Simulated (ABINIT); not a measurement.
# Completion of the band sum in GW: LiF (P6_3mc), part 2 of 2

Wanted: gap and time of LiF (P6_3mc) with truncated and completed band sums.

ABINIT 10.8.3.22 (patched build); LDA and many-body steps on it, plane waves. Known limits of the many-body steps: not at the basis limit; coarse k mesh.

So far. Step 4 (39 bands): The gap on the mesh goes from 7.63 eV to 12.20 eV, a correction of +4.57 eV. Step 6 (18 bands): Against G0W0 in ABINIT (3×3×2 mesh, 39 bands, screening to 122.5 eV, Godby-Needs plasmon pole), the gap moves by +0.708 eV.

### Step 7. Screening, 3×3×2 mesh, 18 bands, screening to 122.5 eV

This step: RPA screening on LDA, plane waves, norm-conserving pseudopotentials.

The input, run.abi:

```
acell 3*1.0 Angstrom
rprim 
  3.060939817494 -0.000000000024 0.000000000000
  -1.530469908727 2.650851641417 0.000000000000
  0.000000000000 0.000000000000 4.807324570000
ntypat 2
znucl 3 9
natom 4
typat 1 1 2 2
xred 
  0.333333333333 0.666666666667 0.381154260000
  0.666666666667 0.333333333333 0.881154260000
  0.333333333333 0.666666666667 0.993843740000
  0.666666666667 0.333333333333 0.493843740000
pp_dirpath "pseudos"
pseudos "Li.upf, F.upf"
ecut 36
ngkpt 3 3 2
nshiftk 1
shiftk 0 0 0
kptopt 1
chksymbreak 0
istwfk *1
occopt 1
irdwfk 1
optdriver 3
nband 18
ecuteps 4.5
inclvkb 2
awtr 1
symchi 1
gwcomp 1
gwencomp 2
indata_prefix "in"
outdata_prefix "out"
tmpdata_prefix "tmp"
```

Launch:

```
abinit run.abi > log
```

Numbers of over 12 decimals in the logs are rounded to 6 here.

Output:

```text
.Version 10.8.3.22 of ABINIT. v10.8.2 released Aug 2026.

 Symmetries : space group P6_3 m c (#186); Bravais hP (primitive hexag.)
[... echo of the input left out ...]
== DATASET  1 ==================================================================
-   mpi_nproc: 1, omp_nthreads: -1 (-1 if OMP is not activated)

--- !DatasetInfo
iteration_state: {dtset: 1, }
dimensions: {natom: 4, nkpt: 6, mband: 18, nsppol: 1, nspinor: 1, nspden: 1, mpw: 2730, }
cutoff_energies: {ecut:  36.0, pawecutdg:  -1.0, }
[...]
--------------------------------------------------------------------------------
[... chi0 elements left out ...]
 For q-point:  0.000010 0.000020 0.000030
  dielectric constant =   1.7372
  dielectric constant without local fields =   1.7687

  Average fulfillment of the sum rule on Im[epsilon] for q-point    1 :    110.25  [%]
[... wings left out ...]
  q-point number  2        q = ( 0.333333, 0.000000, 0.000000) [r.l.u.]
--------------------------------------------------------------------------------
[... chi0 elements left out ...]
  Average fulfillment of the sum rule on Im[epsilon] for q-point    2 :    118.40  [%]

 [... 4 further q-points ...]
```

Elapsed: 5.9 s, on 1 MPI rank of Arm Neoverse V1, shared host; peak memory 0.11 GiB.

Numbers from this step:

| Quantity | Value |
| --- | --- |
| ε∞ with local fields, on this mesh, along the program's q direction | 1.737 |
| the same without local fields | 1.769 |
| plasma frequency | 26.59 eV |
| plane waves in the screening matrix | 111 |

### Step 8. 18 bands, completed

This step: G0W0 on LDA, plane waves, norm-conserving pseudopotentials.

Changes to run.abi since step 7:

```diff
@@ -25,8 +25,15 @@
 irdwfk 1
-optdriver 3
+optdriver 4
 nband 18
+gwcalctyp 0
+ecutsigx 36
+symsigma 1
+nkptgw 1
+kptgw 
+  0.0000000000 0.0000000000 0.0000000000
+bdgw 
+  8 12
 ecuteps 4.5
-inclvkb 2
-awtr 1
-symchi 1
+irdscr 1
+ppmodel 1
 gwcomp 1
```

Launch:

```
abinit run.abi > log
```

Output:

```text
.Version 10.8.3.22 of ABINIT. v10.8.2 released Aug 2026.

 Symmetries : space group P6_3 m c (#186); Bravais hP (primitive hexag.)
[... echo of the input left out ...]
== DATASET  1 ==================================================================
-   mpi_nproc: 1, omp_nthreads: -1 (-1 if OMP is not activated)

--- !DatasetInfo
iteration_state: {dtset: 1, }
dimensions: {natom: 4, nkpt: 6, mband: 18, nsppol: 1, nspinor: 1, nspden: 1, mpw: 2730, }
cutoff_energies: {ecut:  36.0, pawecutdg:  -1.0, }
[...]
10  -2.751 -22.530 -30.170   4.088   0.832  -0.202 -25.484  -2.955  -5.706
       11   4.878  -9.847  -4.920  -2.476   0.905  -0.106  -7.630   2.218   7.095
       12   9.090 -12.247  -6.707  -2.430   0.894  -0.118  -9.465   2.781  11.871

== END DATASET(S) ==============================================================
================================================================================

 -outvars: echo values of variables after computation  --------
           etotal      0.0000000000E+00
            nband          18
             nkpt           6
          spgroup         186
 [... the other variables as echoed above ...]

 Calculation completed.
```

Wall time 2.2 s (1 MPI rank); peak memory 0.11 GiB.

This step gave:

| Quantity | Value |
| --- | --- |
| G0W0 gap on the points computed | 12.80 eV |
| starting gap on the mesh | 7.629 eV |
| k of the valence top | 0, 0, 0 |
| k of the conduction bottom | 0, 0, 0 |
| least direct G0W0 gap on the computed points | 12.80 eV |

Against G0W0 in ABINIT (3×3×2 mesh, 39 bands, screening to 122.5 eV, Godby-Needs plasmon pole), the gap moves by +0.599 eV.

### Step 9. Screening, 3×3×2 mesh, 20 bands, screening to 122.5 eV

This step: RPA screening on LDA, plane waves, norm-conserving pseudopotentials.

Changes to run.abi since step 8:

```diff
@@ -25,17 +25,8 @@
 irdwfk 1
-optdriver 4
-nband 18
-gwcalctyp 0
-ecutsigx 36
-symsigma 1
-nkptgw 1
-kptgw 
-  0.0000000000 0.0000000000 0.0000000000
-bdgw 
-  8 12
+optdriver 3
+nband 20
 ecuteps 4.5
-irdscr 1
-ppmodel 1
-gwcomp 1
-gwencomp 2
+inclvkb 2
+awtr 1
+symchi 1
 indata_prefix "in"
```

Launch:

```
abinit run.abi > log
```

Output:

```text
.Version 10.8.3.22 of ABINIT. v10.8.2 released Aug 2026.

 Symmetries : space group P6_3 m c (#186); Bravais hP (primitive hexag.)
[... echo of the input left out ...]
== DATASET  1 ==================================================================
-   mpi_nproc: 1, omp_nthreads: -1 (-1 if OMP is not activated)

--- !DatasetInfo
iteration_state: {dtset: 1, }
dimensions: {natom: 4, nkpt: 6, mband: 20, nsppol: 1, nspinor: 1, nspden: 1, mpw: 2730, }
cutoff_energies: {ecut:  36.0, pawecutdg:  -1.0, }
[...]
--------------------------------------------------------------------------------
[... chi0 elements left out ...]
 For q-point:  0.000010 0.000020 0.000030
  dielectric constant =   1.7751
  dielectric constant without local fields =   1.8159

  Average fulfillment of the sum rule on Im[epsilon] for q-point    1 :     15.29  [%]
[... wings left out ...]
  q-point number  2        q = ( 0.333333, 0.000000, 0.000000) [r.l.u.]
--------------------------------------------------------------------------------
[... chi0 elements left out ...]
  Average fulfillment of the sum rule on Im[epsilon] for q-point    2 :     20.75  [%]

 [... 4 further q-points ...]
```

Wall time 3.4 s (1 MPI rank); peak memory 0.11 GiB.

Numbers from this step:

- ε∞ with local fields, on this mesh, along the program's q direction: 1.775
- the same without local fields: 1.816
- plasma frequency: 26.59 eV
- plane waves in the screening matrix: 111

### Step 10. 20 bands

This step: G0W0 on LDA, plane waves, norm-conserving pseudopotentials.

Changes to run.abi since step 9:

```diff
@@ -25,8 +25,15 @@
 irdwfk 1
-optdriver 3
+optdriver 4
 nband 20
+gwcalctyp 0
+ecutsigx 36
+symsigma 1
+nkptgw 1
+kptgw 
+  0.0000000000 0.0000000000 0.0000000000
+bdgw 
+  8 12
 ecuteps 4.5
-inclvkb 2
-awtr 1
-symchi 1
+irdscr 1
+ppmodel 1
 indata_prefix "in"
```

Launch:

```
abinit run.abi > log
```

Output:

```text
.Version 10.8.3.22 of ABINIT. v10.8.2 released Aug 2026.

 Symmetries : space group P6_3 m c (#186); Bravais hP (primitive hexag.)
[... echo of the input left out ...]
== DATASET  1 ==================================================================
-   mpi_nproc: 1, omp_nthreads: -1 (-1 if OMP is not activated)

--- !DatasetInfo
iteration_state: {dtset: 1, }
dimensions: {natom: 4, nkpt: 6, mband: 20, nsppol: 1, nspinor: 1, nspden: 1, mpw: 2730, }
cutoff_energies: {ecut:  36.0, pawecutdg:  -1.0, }
[...]
10  -2.751 -22.530 -30.170   4.748   0.818  -0.223 -24.895  -2.366  -5.117
       11   4.878  -9.847  -4.920  -1.928   0.901  -0.109  -7.144   2.703   7.581
       12   9.090 -12.247  -6.707  -1.763   0.885  -0.130  -8.903   3.343  12.433

== END DATASET(S) ==============================================================
================================================================================

 -outvars: echo values of variables after computation  --------
           etotal      0.0000000000E+00
            nband          20
             nkpt           6
          spgroup         186
 [... the other variables as echoed above ...]

 Calculation completed.
```

Wall time 2.2 s (1 MPI rank); peak memory 0.11 GiB.

Numbers from this step:

- G0W0 gap on the points computed: 12.70 eV
- starting gap on the mesh: 7.629 eV
- k of the valence top: 0, 0, 0
- k of the conduction bottom: 0, 0, 0
- least direct G0W0 gap on the computed points: 12.70 eV

Against G0W0 in ABINIT (3×3×2 mesh, 39 bands, screening to 122.5 eV, Godby-Needs plasmon pole), the gap moves by +0.496 eV.

### Step 11. Screening, 3×3×2 mesh, 20 bands, screening to 122.5 eV

This step: RPA screening on LDA, plane waves, norm-conserving pseudopotentials.

Changes to run.abi since step 10:

```diff
@@ -25,15 +25,10 @@
 irdwfk 1
-optdriver 4
+optdriver 3
 nband 20
-gwcalctyp 0
-ecutsigx 36
-symsigma 1
-nkptgw 1
-kptgw 
-  0.0000000000 0.0000000000 0.0000000000
-bdgw 
-  8 12
 ecuteps 4.5
-irdscr 1
-ppmodel 1
+inclvkb 2
+awtr 1
+symchi 1
+gwcomp 1
+gwencomp 1.5
 indata_prefix "in"
```

Launch:

```
abinit run.abi > log
```

Output:

```text
.Version 10.8.3.22 of ABINIT. v10.8.2 released Aug 2026.

 Symmetries : space group P6_3 m c (#186); Bravais hP (primitive hexag.)
[... echo of the input left out ...]
== DATASET  1 ==================================================================
-   mpi_nproc: 1, omp_nthreads: -1 (-1 if OMP is not activated)

--- !DatasetInfo
iteration_state: {dtset: 1, }
dimensions: {natom: 4, nkpt: 6, mband: 20, nsppol: 1, nspinor: 1, nspden: 1, mpw: 2730, }
cutoff_energies: {ecut:  36.0, pawecutdg:  -1.0, }
[...]
--------------------------------------------------------------------------------
[... chi0 elements left out ...]
 For q-point:  0.000010 0.000020 0.000030
  dielectric constant =   1.7783
  dielectric constant without local fields =   1.8159

  Average fulfillment of the sum rule on Im[epsilon] for q-point    1 :     96.45  [%]
[... wings left out ...]
  q-point number  2        q = ( 0.333333, 0.000000, 0.000000) [r.l.u.]
--------------------------------------------------------------------------------
[... chi0 elements left out ...]
  Average fulfillment of the sum rule on Im[epsilon] for q-point    2 :    103.33  [%]

 [... 4 further q-points ...]
```

Elapsed: 6.2 s, on 1 MPI rank; peak memory 0.11 GiB.

Numbers from this step:

```yaml
eps_infinity_with_local_fields_on_this_mesh_along_the_program_s_q_direction: 1.778
the_same_without_local_fields: 1.816
plasma_frequency: 26.59 eV
plane_waves_in_the_screening_matrix: 111
```

### Step 12. 20 bands, completed

This step: G0W0 on LDA, plane waves, norm-conserving pseudopotentials.

Changes to run.abi since step 11:

```diff
@@ -25,8 +25,15 @@
 irdwfk 1
-optdriver 3
+optdriver 4
 nband 20
+gwcalctyp 0
+ecutsigx 36
+symsigma 1
+nkptgw 1
+kptgw 
+  0.0000000000 0.0000000000 0.0000000000
+bdgw 
+  8 12
 ecuteps 4.5
-inclvkb 2
-awtr 1
-symchi 1
+irdscr 1
+ppmodel 1
 gwcomp 1
```

Launch:

```
abinit run.abi > log
```

Output:

```text
.Version 10.8.3.22 of ABINIT. v10.8.2 released Aug 2026.

 Symmetries : space group P6_3 m c (#186); Bravais hP (primitive hexag.)
[... echo of the input left out ...]
== DATASET  1 ==================================================================
-   mpi_nproc: 1, omp_nthreads: -1 (-1 if OMP is not activated)

--- !DatasetInfo
iteration_state: {dtset: 1, }
dimensions: {natom: 4, nkpt: 6, mband: 20, nsppol: 1, nspinor: 1, nspden: 1, mpw: 2730, }
cutoff_energies: {ecut:  36.0, pawecutdg:  -1.0, }
[...]
10  -2.751 -22.530 -30.170   4.049   0.831  -0.203 -25.514  -2.985  -5.736
       11   4.878  -9.847  -4.920  -2.664   0.902  -0.108  -7.806   2.042   6.919
       12   9.090 -12.247  -6.707  -2.670   0.891  -0.122  -9.689   2.558  11.648

== END DATASET(S) ==============================================================
================================================================================

 -outvars: echo values of variables after computation  --------
           etotal      0.0000000000E+00
            nband          20
             nkpt           6
          spgroup         186
 [... the other variables as echoed above ...]

 Calculation completed.
```

It took 2.3 s on 1 MPI rank; peak memory 0.11 GiB.

Numbers from this step:

| Property | Result |
| --- | --- |
| G0W0 gap on the points computed | 12.65 eV |
| starting gap on the mesh | 7.629 eV |
| k of the valence top | 0, 0, 0 |
| k of the conduction bottom | 0, 0, 0 |
| least direct G0W0 gap on the computed points | 12.65 eV |

Against G0W0 in ABINIT (3×3×2 mesh, 39 bands, screening to 122.5 eV, Godby-Needs plasmon pole), the gap moves by +0.453 eV.

### Step 13. Side by side

Times are wall times on 1 MPI rank of Arm Neoverse V1, shared host, good to a factor of about two. A run's time includes the screening step that it read.

```csv
run,mesh,bands,screening cutoff (eV),DFT gap (eV),gap on the mesh (eV),direct (eV),ε∞ used,time
39 bands,3×3×2,39,122.5,7.629,12.202,12.202,1.86,9.1 s
18 bands,3×3×2,18,122.5,7.629,12.910,12.910,1.73,5.2 s
"18 bands, completed",3×3×2,18,122.5,7.629,12.801,12.801,1.74,8.2 s
20 bands,3×3×2,20,122.5,7.629,12.698,12.698,1.78,5.6 s
"20 bands, completed",3×3×2,20,122.5,7.629,12.655,12.655,1.78,8.5 s
```

### Step 14. What came out

```json
{
 "39 bands": "12.202 eV",
 "18 bands": "12.910 eV",
 "18 bands, completed": "12.801 eV",
 "20 bands": "12.698 eV",
 "20 bands, completed": "12.655 eV"
}
```

**Reading.** 18 bands: +0.708 eV against 39 bands. 18 bands, completed: +0.599 eV against 39 bands. 20 bands: +0.496 eV against 39 bands. 20 bands, completed: +0.453 eV against 39 bands. The row with most bands is itself short of the limit, so it is no exact reference, and agreement of a truncated run with it can be a cancellation between the edges. In the G0W0 runs levels were corrected at 1 k point alone, so a gap called «on the mesh» is the least over those, and an edge elsewhere would be missed. The 3×3×2 mesh is coarse for this cell, which bears on the long-range parts of exchange and screening.

[Paths, hosts, dates, memory and timing lines, banners, echoed tables and standing remarks are left out of the program output.]

[Logs are printed without paths, hosts, clocks, repeated set-up lines and the standing remarks that a program may print on its own settings, such as how far it seeks lower states.]

[Runs of the session that timed out or met a known fault of the program may be left out.]

[Hosts, paths, dates, database ids (printed as entryN), source tags and the programs' standing remarks are cut or masked in the printed files.]

[G0W0 gaps are taken among the corrected bands and points alone; a level outside them can change the order at an edge.]

[Where the unnamed code stands beside ABINIT at settings called matched, ABINIT's density can come from a denser mesh and the files from another edition; pairs whose starting gaps differed by over 0.03 eV were left out, so agreement reads better than it is.]
